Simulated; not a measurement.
Records of electronic-structure calculations.

GaN (F-43m): spin-orbit coupling beyond the local functionals. Symmetry: F-43m, No. 216, cubic system. The conventional cell has a = 4.507 Å, b = 4.507 Å, c = 4.507 Å, α = 90.00°, β = 90.00°, γ = 90.00°. Nearest to Ga lie 4 N at 1.95 Å. N has 4 Ga at 1.95 Å nearest. Farther neighbours and most contacts between anions are not listed. The calculation used DFT, HSE06 with spin-orbit coupling, plane waves, PAW; PAW set soft_1 (and 1 further level or step), with cutoff 420 eV, 4×4×4 k-mesh, PAW set soft 1 in one of its runs. The HSE06 is 2.99 eV. The HSE06+SOC is 2.98 eV. It took 2 runs, 31 s in all on 1 × NVIDIA H100 80GB HBM3 (shared by 6 runs) with 3 threads of AMD EPYC 7R13 (Zen 3), shared host (the runs of this entry). Spin-orbit coupling changes the gap by −0.01 eV and the least direct gap by −0.01 eV. Against experiment, by HSE06+SOC: the direct gap of 2.98 eV lies −0.25 eV from the measured 3.23 eV (exciton, 300 K, on 3C-SiC/Si(001), 2022). An exciton line or allowed optical edge lies below the quasiparticle gap by the binding energy; a forbidden edge can push the onset above it. The cell and positions are those that the Materials Project relaxed with its own functionals (PBE, PBE+U or r2SCAN), kept fixed. This is not the form that GaN usually takes at ambient conditions. The lattice is static and excitons are left out.

```xyz
2
Lattice="0.0000 2.2535 2.2535 2.2535 0.0000 2.2535 2.2535 2.2535 0.0000" Properties=species:S:1:pos:R:3 pbc="T T T"
Ga    0.0000    0.0000    0.0000
N     3.3803    3.3803    3.3803
```

[Paths, hosts, dates, memory and timing lines, banners, echoed tables and standing remarks are left out of the program output.]

[Logs are printed without paths, hosts, clocks, repeated set-up lines and the standing remarks that a program may print on its own settings, such as how far it seeks lower states.]

[Runs of the session that timed out or met a known fault of the program may be left out.]

[Cells called generated may have been cut or substituted from an entry of the Crystallography Open Database or the Materials Project.]

[Hosts, paths, dates, database ids (printed as entryN), source tags and the programs' standing remarks are cut or masked in the printed files.]

[A measured exciton line marks the direct gap, and lies below it by the binding energy; an indirect gap isn't to be set against it.]
